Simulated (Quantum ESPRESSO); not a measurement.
Consider MgSe (F-43m).

```cif
data_structure
_symmetry_space_group_name_H-M 'P 1'
_symmetry_Int_Tables_number 1
_cell_length_a 4.1987
_cell_length_b 4.1987
_cell_length_c 4.1987
_cell_angle_alpha 60.000
_cell_angle_beta 60.000
_cell_angle_gamma 60.000
_cell_volume 52.34
loop_
_atom_site_label
_atom_site_type_symbol
_atom_site_fract_x
_atom_site_fract_y
_atom_site_fract_z
_atom_site_occupancy
Se1 Se 0.75000 0.75000 0.75000 1
Mg2 Mg 0.00000 0.00000 0.00000 1
```

Absorber: atom 2, with 4 Se at 2.57 Å (tetrahedral, site symmetry -43m). Method: Quantum ESPRESSO XSpectra, PBEsol, full core hole (charged cell), 8-atom cell with 5.9 Å between holes, 4×4×4 k points, dipole transitions, Lorentzian half width 0.3 eV up to 4 eV, rising linearly to 2.5 eV at 25 eV (counted from xe0, 1.0 eV below the zero used here).

Question: Where do the maxima of the Mg K edge fall?

Main maxima up to 24 eV above the zero (height): 2.5 eV (1.58), 3.1 eV (1.49), 4.7 eV (2.18), 7.0 eV (1.01), 11.1 eV (1.02) and 16.5 eV (0.92). A K edge sees empty p states on the absorber. The total-energy difference plus the lowest empty eigenvalue puts the zero at 1311.92 eV. One term is added: -12.99 eV, since the hole is spin-paired here and a spin-polarised one costs that much less in the free atom (computed apart). The photon energy is then 1298.93 eV. The tabulated edge of the element is 1303 eV. The functional and the charged cell's background leave an error in such absolute values: in the free atom PBEsol prices this hole 3.2 eV below PBE (computed apart), and PBE is itself good to a few eV.

The Mg K spectrum (energy from the lowest empty level; intensity scaled to a mean of 1 over the first 20 eV; the points at xe0, where the cut of filled states can leave a spike, are interpolated):

```
E (eV)  intensity
  -2.0       0.03
  -1.5       0.04
  -1.0       0.05
  -0.5       0.06
   0.0       0.09
   0.5       0.15
   1.0       0.34
   1.5       0.56
   2.0       0.98
   2.5       1.56
   3.0       1.48
   3.5       1.42
   4.0       1.84
   4.5       2.04
   5.0       1.87
   5.5       1.19
   6.0       0.98
   6.5       0.97
   7.0       1.01
   7.5       0.99
   8.0       0.97
   8.5       0.94
   9.0       0.91
   9.5       0.91
  10.0       0.94
  10.5       0.98
  11.0       1.02
  11.5       1.01
  12.0       1.00
  12.5       0.99
  13.0       0.94
  13.5       0.89
  14.0       0.86
  14.5       0.86
  15.0       0.87
  15.5       0.90
  16.0       0.91
  16.5       0.92
  17.0       0.91
  17.5       0.90
  18.0       0.90
  18.5       0.89
  19.0       0.89
  19.5       0.88
  20.0       0.87
  20.5       0.86
  21.0       0.85
  21.5       0.85
  22.0       0.85
  22.5       0.85
  23.0       0.84
  23.5       0.84
  24.0       0.83
  24.5       0.82
  25.0       0.81
  25.5       0.81
  26.0       0.82
  26.5       0.82
  27.0       0.83
  27.5       0.84
  28.0       0.85
  28.5       0.86
  29.0       0.87
  29.5       0.88
  30.0       0.89
  30.5       0.89
  31.0       0.89
  31.5       0.89
  32.0       0.89
```

The holes are only 5.9 Å apart, so the shape is probably not converged with cell size; no larger cell was run here. Lifetime broadening is put in by hand, and intensities beyond about 20 eV depend on it and on the partial waves. The structure is a computed Materials Project entry and may be a hypothetical form.

Wall times of the underlying runs (PBEsol, MgSe, cutoff 40 Ry), on shared hosts:

| program | run | atoms | k-mesh | core hole | hardware | wall time |
| --- | --- | --- | --- | --- | --- | --- |
| Quantum ESPRESSO's pw.x | SCF | 2 | 8×8×8 | – | 4 MPI ranks of Intel Xeon Platinum 8488C (Sapphire Rapids) | 3.7 s |
| Quantum ESPRESSO's pw.x | SCF | 8 | 3×3×3 | FCH | 4 MPI ranks of Intel Xeon Platinum 8488C (Sapphire Rapids) | 9.7 s |
| Quantum ESPRESSO's xspectra.x | a stored spectrum broadened anew | 8 | 4×4×4 | FCH | 1 thread of Intel Xeon Platinum 8488C (Sapphire Rapids) | 1.5 s |

Each time is that of one step. Some steps read the files of earlier runs, which need not all be listed here.

[Banner, clock and machine lines of the logs are left out without a mark of their own.]

[Logs are printed without paths, hosts, clocks, repeated set-up lines and the standing remarks that a program may print on its own settings, such as how far it seeks lower states.]

[Hosts, paths, dates, database ids (printed as entryN), source tags and the programs' standing remarks are cut or masked in the printed files.]

[Lists of maxima count a maximum above −3 eV only where it reaches 4 % of the highest in the window and stands out from its surroundings by 2 % of it (1.5 % where it reaches 55 %); shoulders and weaker maxima are passed over, and of the rest the first, up to two pre-edge ones and the few strongest are named.]

[This study's Quantum ESPRESSO runs used version 7.5.]
